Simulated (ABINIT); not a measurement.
# ScF3: electron–phonon self-energy of the band edges in ABINIT

Wanted: Fan–Migdal and Debye–Waller terms at the band edges of ScF3, and their convergence with the wavevector mesh.

Method: DFT LDA, scalar-relativistic, plane waves, PseudoDojo norm-conserving pseudopotentials, in ABINIT 10.8.3.

This is a report of a sequence of runs, with most program output left out.

## Step 1: The starting structure

The structure is cubic, space group Pm-3m (No. 221). The conventional cell has a = 4.012 Å, b = 4.012 Å, c = 4.012 Å, α = 90.00°, β = 90.00°, γ = 90.00°. Nearest to Sc lie 6 F at 2.01 Å. Nearest to F lie 2 Sc at 2.01 Å. Farther neighbours and most contacts between anions are not listed.

Structure file:

```cif
data_structure
_symmetry_space_group_name_H-M 'Pm-3m'
_symmetry_Int_Tables_number 221
_cell_length_a 4.0125
_cell_length_b 4.0125
_cell_length_c 4.0125
_cell_angle_alpha 90.000
_cell_angle_beta 90.000
_cell_angle_gamma 90.000
_cell_volume 64.60
loop_
_atom_site_label
_atom_site_type_symbol
_atom_site_symmetry_multiplicity
_atom_site_Wyckoff_symbol
_atom_site_fract_x
_atom_site_fract_y
_atom_site_fract_z
_atom_site_occupancy
Sc1 Sc 1 a 0.00000 0.00000 0.00000 1
F1 F 3 d 0.50000 0.00000 0.00000 1
```

## Step 2: Relaxation

Gaps and masses hang on the geometry, which is therefore relaxed at this level first.

relax.abi reads:

```
# relaxation
ionmov 2
optcell 2
ecutsm 0.5
dilatmx 1.08
ntime 40
tolmxf 2.0d-06
tolvrs 1.0d-14
prtwf 0
prtden 0
chksymtnons 0

# basis, mesh and filling
ecut 42.0
ngkpt 4 4 4
nshiftk 1
shiftk 0.0 0.0 0.0
istwfk *1
occopt 1
nband 16
nstep 100
diemac 9.0
prtebands 0
prtgsr 0

# cell and atoms
acell 7.582431589 7.582431589 7.582431589
rprim 
    1.0 0.0 0.0
    0.0 1.0 0.0
    0.0 0.0 1.0
ntypat 2
znucl 21 9
natom 4
typat 1 2 2 2
xred 
    0.0 0.0 0.0
    0.5 0.0 0.0
    0.0 0.5 0.0
    0.0 0.0 0.5
pp_dirpath "./pseudo"
pseudos "Sc.upf, F.upf"
```

Run with:

```
OMP_NUM_THREADS=1 mpirun -n 8 abinit relax.abi > relax.log
```

The job ended after 48 s (8 MPI ranks of Arm Neoverse V1, shared host; peak memory 0.09 GiB).

Relaxation path:

```tsv
step	energy less that of the first step (eV)	largest force (eV/Å)	volume (Å³)
1	0.0000	0.0000	64.60
2	-0.0104	0.0000	63.98
3	-0.0203	0.0000	62.53
4	-0.0203	0.0000	62.59
5	-0.0203	0.0000	62.59
```

```tsv
conventional cell, symmetrised	before	after	change
a (Å)	4.012	3.970	-1.0 %
b (Å)	4.012	3.970	-1.0 %
c (Å)	4.012	3.970	-1.0 %
volume (Å³/atom)	16.15	15.65	-3.1 %
```

Numbers from this step:

```
free energy     : -3331.2971 eV
volume per atom : 15.65 Å³
pressure        : -1.95e-7 GPa
```

The cell shrank by 3.1 % in volume.

## Step 3: Ground state

The ground state, with its potential written out for the Sternheimer part of the self-energy.

gs.abi reads:

```
# ground state
tolvrs 1.0d-16
prtden 1
prtwf 1

# basis, mesh and filling
ecut 42.0
ngkpt 6 6 6
nshiftk 1
shiftk 0.0 0.0 0.0
istwfk *1
occopt 1
nband 16
nstep 100
diemac 9.0
prtebands 0
prtgsr 0

# cell and atoms
acell 7.50303207 7.50303207 7.50303207
rprim 
    1.0 0.0 0.0
    0.0 1.0 0.0
    0.0 0.0 1.0
ntypat 2
znucl 21 9
natom 4
typat 1 2 2 2
xred 
    0.0 0.0 0.0
    0.5 0.0 0.0
    0.0 0.5 0.0
    0.0 0.0 0.5
pp_dirpath "./pseudo"
pseudos "Sc.upf, F.upf"

prtpot 1
```

Run with:

```
OMP_NUM_THREADS=1 mpirun -n 8 abinit gs.abi > gs.log
```

Elapsed: 18 s, on 8 MPI ranks; peak memory 0.09 GiB; 2.4 min of CPU time.

Numbers from this step:

| Property | Result |
| --- | --- |
| free energy | -3331.2987 eV |
| pressure | -0.02259 GPa |

The run ends at a pressure of -0.02 GPa.

## Step 4: Linear response on the coarse mesh

Phonons and first-order potentials on the 3×3×3 mesh, with the field response for the long-range dipole terms.

dfpt.abi reads:

```
ndtset 5

# common to the responses
getwfk_filepath "gso_WFK"
nqpt 1
kptopt 3
rfphon 1
rfatpol 1 4
rfdir 1 1 1
tolvrs 1.0d-08
prtpot 1
prtwf 0
prepgkk 0

# d/dk
qpt1 0.0 0.0 0.0
kptopt1 2
rfphon1 0
rfelfd1 2
iscf1 -3
tolvrs1 0.0
tolwfr1 1.0d-18
prtwf1 1
prtpot1 0

# zone centre: displacements and field
qpt2 0.0 0.0 0.0
kptopt2 2
rfelfd2 3
getddk2 1

# the other wavevectors
qpt3 0.3333333333 0.0 0.0
qpt4 0.3333333333 0.3333333333 0.0
qpt5 0.3333333333 0.3333333333 0.3333333333
getwfq_filepath3 "gso_WFK"
getwfq_filepath4 "gso_WFK"
getwfq_filepath5 "gso_WFK"

# basis, mesh and filling
ecut 42.0
ngkpt 6 6 6
nshiftk 1
shiftk 0.0 0.0 0.0
istwfk *1
occopt 1
nband 16
nstep 100
diemac 9.0
prtebands 0
prtgsr 0

# cell and atoms
acell 7.50303207 7.50303207 7.50303207
rprim 
    1.0 0.0 0.0
    0.0 1.0 0.0
    0.0 0.0 1.0
ntypat 2
znucl 21 9
natom 4
typat 1 2 2 2
xred 
    0.0 0.0 0.0
    0.5 0.0 0.0
    0.0 0.5 0.0
    0.0 0.0 0.5
pp_dirpath "./pseudo"
pseudos "Sc.upf, F.upf"
```

Run with:

```
OMP_NUM_THREADS=1 mpirun -n 8 abinit dfpt.abi > dfpt.log
```

Elapsed: 27 min, on 8 MPI ranks; peak memory 0.22 GiB; 3.6 h of CPU time.

ε∞:

```
2.27 0.00 0.00
0.00 2.27 0.00
0.00 0.00 2.27
```

The ε∞ is isotropic, 2.27.

## Step 5: Bands for the sum, k-mesh 3×3×3

The sum over wavevectors needs wavefunctions at k + q, with a few empty bands.

nscf3_26.abi reads:

```
# bands on the mesh of the sum
iscf -2
getden_filepath "gso_DEN"
tolwfr 1.0d-16
nbdbuf 4
prtwf 1

# basis, mesh and filling
ecut 42.0
ngkpt 3 3 3
nshiftk 1
shiftk 0.0 0.0 0.0
istwfk *1
occopt 1
nband 30
nstep 100
diemac 9.0
prtebands 0
prtgsr 0

# cell and atoms
acell 7.50303207 7.50303207 7.50303207
rprim 
    1.0 0.0 0.0
    0.0 1.0 0.0
    0.0 0.0 1.0
ntypat 2
znucl 21 9
natom 4
typat 1 2 2 2
xred 
    0.0 0.0 0.0
    0.5 0.0 0.0
    0.0 0.5 0.0
    0.0 0.0 0.5
pp_dirpath "./pseudo"
pseudos "Sc.upf, F.upf"
```

Run with:

```
OMP_NUM_THREADS=1 mpirun -n 8 abinit nscf3_26.abi > nscf3_26.log
```

Elapsed: 6.6 s, on 8 MPI ranks; peak memory 0.07 GiB.

This step gave:

```
gap on the mesh of this run : 6.557 eV
```

## Step 6: Self-energy, k-mesh 3×3×3, fine mesh 3×3×3

The Fan–Migdal and Debye–Waller terms at the band edges. High empty bands enter by the Sternheimer equation, and the divergence of polar coupling at the zone centre is integrated analytically.

eph_q3.abi reads:

```
# electron-phonon self-energy
optdriver 7
eph_task 4
getddb_filepath "merged_DDB"
getdvdb_filepath "merged_DVDB"
getwfk_filepath "nscf3_26o_WFK"
getpot_filepath "gso_POT"
ddb_ngqpt 3 3 3
eph_ngqpt_fine 3 3 3
eph_stern 1
eph_intmeth 1
zcut 0.01 eV
tmesh 0.0 100.0 9
gw_qprange 0
symsigma 1
eph_frohl_ntheta 12
nfreqsp 241
freqspmax 2.4 eV
prtphdos 0
mixprec 1
boxcutmin 1.1
tolwfr 1.0d-14

# basis, mesh and filling
ecut 42.0
ngkpt 3 3 3
nshiftk 1
shiftk 0.0 0.0 0.0
istwfk *1
occopt 1
nband 26
nstep 100
diemac 9.0
prtebands 0
prtgsr 0

# cell and atoms
acell 7.50303207 7.50303207 7.50303207
rprim 
    1.0 0.0 0.0
    0.0 1.0 0.0
    0.0 0.0 1.0
ntypat 2
znucl 21 9
natom 4
typat 1 2 2 2
xred 
    0.0 0.0 0.0
    0.5 0.0 0.0
    0.0 0.5 0.0
    0.0 0.0 0.5
pp_dirpath "./pseudo"
pseudos "Sc.upf, F.upf"
```

mrgddb.in reads:

```
merged_DDB
merged
4
dfpto_DS2_DDB
dfpto_DS3_DDB
dfpto_DS4_DDB
dfpto_DS5_DDB
```

mrgdv.in reads:

```
merged_DVDB
merged
20
dfpto_DS2_POT1
dfpto_DS2_POT4
dfpto_DS2_POT5
dfpto_DS3_POT1
dfpto_DS3_POT2
dfpto_DS3_POT4
dfpto_DS3_POT5
dfpto_DS3_POT7
dfpto_DS3_POT8
dfpto_DS3_POT9
dfpto_DS4_POT1
dfpto_DS4_POT3
dfpto_DS4_POT4
dfpto_DS4_POT5
dfpto_DS4_POT6
dfpto_DS4_POT10
dfpto_DS4_POT12
dfpto_DS5_POT1
dfpto_DS5_POT4
dfpto_DS5_POT5
```

Run with:

```
OMP_NUM_THREADS=1 mpirun -n 8 abinit eph_q3.abi > eph_q3.log
```

It took 9.2 s on 8 MPI ranks; peak memory 0.12 GiB; 73 s of CPU time.

Bands 1 to 16 are filled; E_QP and Z are left blank where the level sits near a pole and the linearised equation fails. Self energy, by row:

```tsv
T (K)	k1	k2	k3	band	E_KS (eV)	E_QP (eV)	E_QP - E_KS (eV)	Re Sigma(E_KS) (eV)	Im Sigma(E_KS) (eV)	Z	Fan-Migdal (eV)	Debye-Waller (eV)
0	0.3333	0.3333	0.3333	16	-2.357	-	-	0.881	-0.038	-	-13.68	14.56
0	0.3333	0.3333	0.3333	17	5.511	-	-	-0.838	-0.073	-	-5.732	4.894
300	0.3333	0.3333	0.3333	16	-2.357	-	-	1.062	-0.195	-	-61.55	62.61
300	0.3333	0.3333	0.3333	17	5.511	-	-	-0.968	-0.183	-	-21.57	20.6
600	0.3333	0.3333	0.3333	16	-2.357	-	-	1.396	-0.684	-	-121.5	122.9
600	0.3333	0.3333	0.3333	17	5.511	-	-	-1.076	-0.377	-	-41.32	40.24
0	0	0	0	14	-2.75	-	-	0.631	-0.014	-	-11.67	12.3
0	0	0	0	15	-2.75	-	-	0.631	-0.014	-	-11.67	12.3
0	0	0	0	16	-2.75	-	-	0.631	-0.014	-	-11.67	12.3
0	0	0	0	17	4.201	3.867	-0.334	-0.579	-0.007	0.578	-2.926	2.348
0	0	0	0	18	4.201	3.867	-0.334	-0.579	-0.007	0.578	-2.926	2.348
0	0	0	0	19	4.201	3.867	-0.334	-0.579	-0.007	0.578	-2.926	2.348
300	0	0	0	14	-2.75	-2.376	0.374	0.726	-0.037	0.514	-50.52	51.25
300	0	0	0	15	-2.75	-2.376	0.374	0.726	-0.037	0.514	-50.52	51.25
300	0	0	0	16	-2.75	-2.376	0.374	0.726	-0.037	0.514	-50.52	51.25
300	0	0	0	17	4.201	-	-	-0.519	-0.017	-	-10.22	9.698
300	0	0	0	18	4.201	-	-	-0.519	-0.017	-	-10.22	9.698
300	0	0	0	19	4.201	-	-	-0.519	-0.017	-	-10.22	9.698
600	0	0	0	14	-2.75	-2.257	0.493	0.868	-0.077	0.568	-99.36	100.2
600	0	0	0	15	-2.75	-2.257	0.493	0.868	-0.077	0.568	-99.36	100.2
600	0	0	0	16	-2.75	-2.257	0.493	0.868	-0.077	0.568	-99.36	100.2
600	0	0	0	17	4.201	-	-	-0.452	-0.038	-	-19.31	18.86
600	0	0	0	18	4.201	-	-	-0.452	-0.038	-	-19.31	18.86
600	0	0	0	19	4.201	-	-	-0.452	-0.038	-	-19.31	18.86
```

Non-adiabatic Allen-Heine-Cardona theory, fixed cell. Table of shift of the fundamental gap, on the mass shell by temperature:

```tsv
temperature (K)	shift of the fundamental gap, on the mass shell (meV)
0	-1460
100	-1469
200	-1512
300	-1581
400	-1664
500	-1754
600	-1848
700	-1945
800	-2044
```

## Step 7: Self-energy, k-mesh 6×6×6, fine mesh 6×6×6

A denser mesh for the sum, with the potentials interpolated from the coarse one.

eph_q6.abi, as its differences from eph_q3.abi of step 6:

```diff
@@ -5,6 +5,6 @@
 getdvdb_filepath "merged_DVDB"
-getwfk_filepath "nscf3_26o_WFK"
+getwfk_filepath "nscf6_26o_WFK"
 getpot_filepath "gso_POT"
 ddb_ngqpt 3 3 3
-eph_ngqpt_fine 3 3 3
+eph_ngqpt_fine 6 6 6
 eph_stern 1
@@ -25,3 +25,3 @@
 ecut 42.0
-ngkpt 3 3 3
+ngkpt 6 6 6
 nshiftk 1
```

Run with:

```
OMP_NUM_THREADS=1 mpirun -n 8 abinit eph_q6.abi > eph_q6.log
```

The job ended after 27 s (8 MPI ranks; peak memory 0.14 GiB; 3.5 min of CPU time).

Bands 1 to 16 are filled; E_QP and Z are left blank where the level sits near a pole and the linearised equation fails. Self energy, by row:

```tsv
T (K)	k1	k2	k3	band	E_KS (eV)	E_QP (eV)	E_QP - E_KS (eV)	Re Sigma(E_KS) (eV)	Im Sigma(E_KS) (eV)	Z	Fan-Migdal (eV)	Debye-Waller (eV)
0	0.5	0.5	0.5	14	-2.196	-	-	0.582	-0.019	-	-13.9	14.48
0	0.5	0.5	0.5	15	-2.196	-	-	0.582	-0.019	-	-13.9	14.48
0	0.5	0.5	0.5	16	-2.196	-	-	0.582	-0.019	-	-13.9	14.48
0	0.5	0.5	0.5	17	5.954	-	-	-0.097	-0.055	-	-5.589	5.492
0	0.5	0.5	0.5	18	5.954	-	-	-0.097	-0.055	-	-5.589	5.492
0	0.5	0.5	0.5	19	5.954	-	-	-0.097	-0.055	-	-5.589	5.492
300	0.5	0.5	0.5	14	-2.196	-	-	0.753	-0.042	-	-61.22	61.97
300	0.5	0.5	0.5	15	-2.196	-	-	0.753	-0.042	-	-61.22	61.97
300	0.5	0.5	0.5	16	-2.196	-	-	0.753	-0.042	-	-61.22	61.97
300	0.5	0.5	0.5	17	5.954	-	-	-0.229	-0.077	-	-22.33	22.1
300	0.5	0.5	0.5	18	5.954	-	-	-0.229	-0.077	-	-22.33	22.1
300	0.5	0.5	0.5	19	5.954	-	-	-0.229	-0.077	-	-22.33	22.1
600	0.5	0.5	0.5	14	-2.196	-	-	1.146	-0.121	-	-120.4	121.6
600	0.5	0.5	0.5	15	-2.196	-	-	1.146	-0.121	-	-120.4	121.6
600	0.5	0.5	0.5	16	-2.196	-	-	1.146	-0.121	-	-120.4	121.6
600	0.5	0.5	0.5	17	5.954	-	-	-0.333	-0.115	-	-43.42	43.09
600	0.5	0.5	0.5	18	5.954	-	-	-0.333	-0.115	-	-43.42	43.09
600	0.5	0.5	0.5	19	5.954	-	-	-0.333	-0.115	-	-43.42	43.09
0	0	0	0	14	-2.75	-	-	0.528	-0.347	-	-11.44	11.97
0	0	0	0	15	-2.75	-	-	0.528	-0.347	-	-11.44	11.97
0	0	0	0	16	-2.75	-	-	0.528	-0.347	-	-11.44	11.97
0	0	0	0	17	4.201	3.997	-0.204	-0.407	-0.01	0.502	-2.584	2.177
0	0	0	0	18	4.201	3.997	-0.204	-0.407	-0.01	0.502	-2.584	2.177
0	0	0	0	19	4.201	3.997	-0.204	-0.407	-0.01	0.502	-2.584	2.177
300	0	0	0	14	-2.75	-	-	0.564	-0.53	-	-48.77	49.33
300	0	0	0	15	-2.75	-	-	0.564	-0.53	-	-48.77	49.33
300	0	0	0	16	-2.75	-	-	0.564	-0.53	-	-48.77	49.33
300	0	0	0	17	4.201	4.007	-0.194	-0.361	-0.025	0.538	-8.464	8.103
300	0	0	0	18	4.201	4.007	-0.194	-0.361	-0.025	0.538	-8.464	8.103
300	0	0	0	19	4.201	4.007	-0.194	-0.361	-0.025	0.538	-8.464	8.103
600	0	0	0	14	-2.75	-	-	0.663	-0.9	-	-95.73	96.4
600	0	0	0	15	-2.75	-	-	0.663	-0.9	-	-95.73	96.4
600	0	0	0	16	-2.75	-	-	0.663	-0.9	-	-95.73	96.4
600	0	0	0	17	4.201	-	-	-0.349	-0.05	-	-16.01	15.66
600	0	0	0	18	4.201	-	-	-0.349	-0.05	-	-16.01	15.66
600	0	0	0	19	4.201	-	-	-0.349	-0.05	-	-16.01	15.66
```

Non-adiabatic Allen-Heine-Cardona theory, fixed cell. Shift of the fundamental gap, on the mass shell against temperature:

```tsv
temperature (K)	shift of the fundamental gap, on the mass shell (meV)
0	-989
100	-994
200	-1033
300	-1114
400	-1225
500	-1355
600	-1495
700	-1644
800	-1798
```

On the mass shell the zero-point shift moves by +471 meV from the mesh before. The band edge has moved to another point of the mesh, so part of the change comes from another state.

## Step 8: The electron–phonon self-energy, k-mesh 9×9×9, fine mesh 9×9×9

eph_q9.abi, as its differences from eph_q6.abi of step 7:

```diff
@@ -5,6 +5,6 @@
 getdvdb_filepath "merged_DVDB"
-getwfk_filepath "nscf6_26o_WFK"
+getwfk_filepath "nscf9_26o_WFK"
 getpot_filepath "gso_POT"
 ddb_ngqpt 3 3 3
-eph_ngqpt_fine 6 6 6
+eph_ngqpt_fine 9 9 9
 eph_stern 1
@@ -25,3 +25,3 @@
 ecut 42.0
-ngkpt 6 6 6
+ngkpt 9 9 9
 nshiftk 1
```

Run with:

```
OMP_NUM_THREADS=1 mpirun -n 8 abinit eph_q9.abi > eph_q9.log
```

Elapsed: 61 s, on 8 MPI ranks; peak memory 0.16 GiB; 8.1 min of CPU time.

Bands 1 to 16 are filled; E_QP and Z are left blank where the level sits near a pole and the linearised equation fails. Self energy, by row:

```tsv
T (K)	k1	k2	k3	band	E_KS (eV)	E_QP (eV)	E_QP - E_KS (eV)	Re Sigma(E_KS) (eV)	Im Sigma(E_KS) (eV)	Z	Fan-Migdal (eV)	Debye-Waller (eV)
0	0.4444	0.4444	0.4444	16	-2.215	-	-	0.605	-0.035	-	-15.95	16.56
0	0.4444	0.4444	0.4444	17	5.898	-	-	-0.112	-0.093	-	-5.887	5.775
300	0.4444	0.4444	0.4444	16	-2.215	-	-	0.743	-0.084	-	-137.2	137.9
300	0.4444	0.4444	0.4444	17	5.898	-	-	-0.566	-0.16	-	-37.06	36.5
600	0.4444	0.4444	0.4444	16	-2.215	-	-	1.063	-0.223	-	-272.3	273.4
600	0.4444	0.4444	0.4444	17	5.898	-	-	-0.996	-0.263	-	-72.88	71.88
0	0	0	0	14	-2.75	-	-	0.46	-0.112	-	-13.08	13.54
0	0	0	0	15	-2.75	-	-	0.46	-0.112	-	-13.08	13.54
0	0	0	0	16	-2.75	-	-	0.46	-0.112	-	-13.08	13.54
0	0	0	0	17	4.201	-	-	-0.367	-0.013	-	-2.507	2.14
0	0	0	0	18	4.201	-	-	-0.367	-0.013	-	-2.507	2.14
0	0	0	0	19	4.201	-	-	-0.367	-0.013	-	-2.507	2.14
300	0	0	0	14	-2.75	-	-	0.706	-0.235	-	-105.2	105.9
300	0	0	0	15	-2.75	-	-	0.706	-0.235	-	-105.2	105.9
300	0	0	0	16	-2.75	-	-	0.706	-0.235	-	-105.2	105.9
300	0	0	0	17	4.201	-	-	-0.288	-0.029	-	-7.927	7.639
300	0	0	0	18	4.201	-	-	-0.288	-0.029	-	-7.927	7.639
300	0	0	0	19	4.201	-	-	-0.288	-0.029	-	-7.927	7.639
600	0	0	0	14	-2.75	-	-	1.064	-0.491	-	-208.4	209.5
600	0	0	0	15	-2.75	-	-	1.064	-0.491	-	-208.4	209.5
600	0	0	0	16	-2.75	-	-	1.064	-0.491	-	-208.4	209.5
600	0	0	0	17	4.201	-	-	-0.311	-0.071	-	-15.04	14.73
600	0	0	0	18	4.201	-	-	-0.311	-0.071	-	-15.04	14.73
600	0	0	0	19	4.201	-	-	-0.311	-0.071	-	-15.04	14.73
```

Non-adiabatic Allen-Heine-Cardona theory, fixed cell. The shift of the fundamental gap, on the mass shell by temperature:

```tsv
temperature (K)	shift of the fundamental gap, on the mass shell (meV)
0	-972
100	-955
200	-969
300	-1031
400	-1127
500	-1244
600	-1374
700	-1513
800	-1658
```

On the mass shell the zero-point shift moves by +17 meV from the mesh before. The band edge has moved to another point of the mesh, so part of the change comes from another state.

## Step 9: Self-energy, k-mesh 12×12×12, fine mesh 12×12×12

eph_q12.abi, as its differences from eph_q9.abi of step 8:

```diff
@@ -5,6 +5,6 @@
 getdvdb_filepath "merged_DVDB"
-getwfk_filepath "nscf9_26o_WFK"
+getwfk_filepath "nscf12_26o_WFK"
 getpot_filepath "gso_POT"
 ddb_ngqpt 3 3 3
-eph_ngqpt_fine 9 9 9
+eph_ngqpt_fine 12 12 12
 eph_stern 1
@@ -25,3 +25,3 @@
 ecut 42.0
-ngkpt 9 9 9
+ngkpt 12 12 12
 nshiftk 1
```

Run with:

```
OMP_NUM_THREADS=1 mpirun -n 8 abinit eph_q12.abi > eph_q12.log
```

It took 97 s on 8 MPI ranks; peak memory 0.21 GiB; 13 min of CPU time.

Bands 1 to 16 are filled; E_QP and Z are left blank where the level sits near a pole and the linearised equation fails. Self energy, by row:

```tsv
T (K)	k1	k2	k3	band	E_KS (eV)	E_QP (eV)	E_QP - E_KS (eV)	Re Sigma(E_KS) (eV)	Im Sigma(E_KS) (eV)	Z	Fan-Migdal (eV)	Debye-Waller (eV)
0	0.5	0.5	0.5	14	-2.196	-	-	0.562	-0.029	-	-15.12	15.68
0	0.5	0.5	0.5	15	-2.196	-	-	0.562	-0.029	-	-15.12	15.68
0	0.5	0.5	0.5	16	-2.196	-	-	0.562	-0.029	-	-15.12	15.68
0	0.5	0.5	0.5	17	5.954	-	-	-0.052	-0.327	-	-5.741	5.689
0	0.5	0.5	0.5	18	5.954	-	-	-0.052	-0.327	-	-5.741	5.689
0	0.5	0.5	0.5	19	5.954	-	-	-0.052	-0.327	-	-5.741	5.689
300	0.5	0.5	0.5	14	-2.196	-	-	0.731	-0.098	-	-90.5	91.23
300	0.5	0.5	0.5	15	-2.196	-	-	0.731	-0.098	-	-90.5	91.23
300	0.5	0.5	0.5	16	-2.196	-	-	0.731	-0.098	-	-90.5	91.23
300	0.5	0.5	0.5	17	5.954	-	-	-0.339	-0.366	-	-27.88	27.54
300	0.5	0.5	0.5	18	5.954	-	-	-0.339	-0.366	-	-27.88	27.54
300	0.5	0.5	0.5	19	5.954	-	-	-0.339	-0.366	-	-27.88	27.54
600	0.5	0.5	0.5	14	-2.196	-	-	1.041	-0.252	-	-179	180.1
600	0.5	0.5	0.5	15	-2.196	-	-	1.041	-0.252	-	-179	180.1
600	0.5	0.5	0.5	16	-2.196	-	-	1.041	-0.252	-	-179	180.1
600	0.5	0.5	0.5	17	5.954	-	-	-0.603	-0.47	-	-54.56	53.96
600	0.5	0.5	0.5	18	5.954	-	-	-0.603	-0.47	-	-54.56	53.96
600	0.5	0.5	0.5	19	5.954	-	-	-0.603	-0.47	-	-54.56	53.96
0	0	0	0	14	-2.75	-	-	0.494	-0.231	-	-12.35	12.85
0	0	0	0	15	-2.75	-	-	0.494	-0.231	-	-12.35	12.85
0	0	0	0	16	-2.75	-	-	0.494	-0.231	-	-12.35	12.85
0	0	0	0	17	4.201	-	-	-0.357	-0.015	-	-2.489	2.132
0	0	0	0	18	4.201	-	-	-0.357	-0.015	-	-2.489	2.132
0	0	0	0	19	4.201	-	-	-0.357	-0.015	-	-2.489	2.132
300	0	0	0	14	-2.75	-	-	0.645	-0.414	-	-70.26	70.91
300	0	0	0	15	-2.75	-	-	0.645	-0.414	-	-70.26	70.91
300	0	0	0	16	-2.75	-	-	0.645	-0.414	-	-70.26	70.91
300	0	0	0	17	4.201	-	-	-0.304	-0.042	-	-7.873	7.569
300	0	0	0	18	4.201	-	-	-0.304	-0.042	-	-7.873	7.569
300	0	0	0	19	4.201	-	-	-0.304	-0.042	-	-7.873	7.569
600	0	0	0	14	-2.75	-	-	0.887	-0.828	-	-138.7	139.5
600	0	0	0	15	-2.75	-	-	0.887	-0.828	-	-138.7	139.5
600	0	0	0	16	-2.75	-	-	0.887	-0.828	-	-138.7	139.5
600	0	0	0	17	4.201	-	-	-0.275	-0.14	-	-14.87	14.59
600	0	0	0	18	4.201	-	-	-0.275	-0.14	-	-14.87	14.59
600	0	0	0	19	4.201	-	-	-0.275	-0.14	-	-14.87	14.59
```

Non-adiabatic Allen-Heine-Cardona theory, fixed cell. Shift of the fundamental gap, on the mass shell against temperature:

```tsv
temperature (K)	shift of the fundamental gap, on the mass shell (meV)
0	-919
100	-922
200	-964
300	-1035
400	-1121
500	-1217
600	-1316
700	-1420
800	-1525
```

On the mass shell the zero-point shift moves by +53 meV from the mesh before. The band edge has moved to another point of the mesh, so part of the change comes from another state.

## Step 10: Bands for the sum, k-mesh 18×18×18

The geometry of step 5 again, with the k-mesh changed.

nscf18_26.abi, as its differences from nscf3_26.abi of step 5:

```diff
@@ -9,3 +9,3 @@
 ecut 42.0
-ngkpt 3 3 3
+ngkpt 18 18 18
 nshiftk 1
```

The mesh is denser.

Run with:

```
OMP_NUM_THREADS=1 mpirun -n 8 abinit nscf18_26.abi > nscf18_26.log
```

Run time: 2.1 min. Hardware: 8 MPI ranks; peak memory 0.14 GiB; 17 min of CPU time.

This step gave:

```yaml
gap_on_the_mesh_of_this_run: 6.397 eV
```

Against step 5 (now k-mesh 18×18×18), the gap on the mesh of this run goes from 6.56 eV to 6.40 eV.

(Continued in part 2 of 2.)

[Launcher and loader lines and one remark on files are left out of these logs.]

[Logs are printed without paths, hosts, clocks, repeated set-up lines and the standing remarks that a program may print on its own settings, such as how far it seeks lower states.]

[Hosts, paths, dates, database ids (printed as entryN), source tags and the programs' standing remarks are cut or masked in the printed files.]
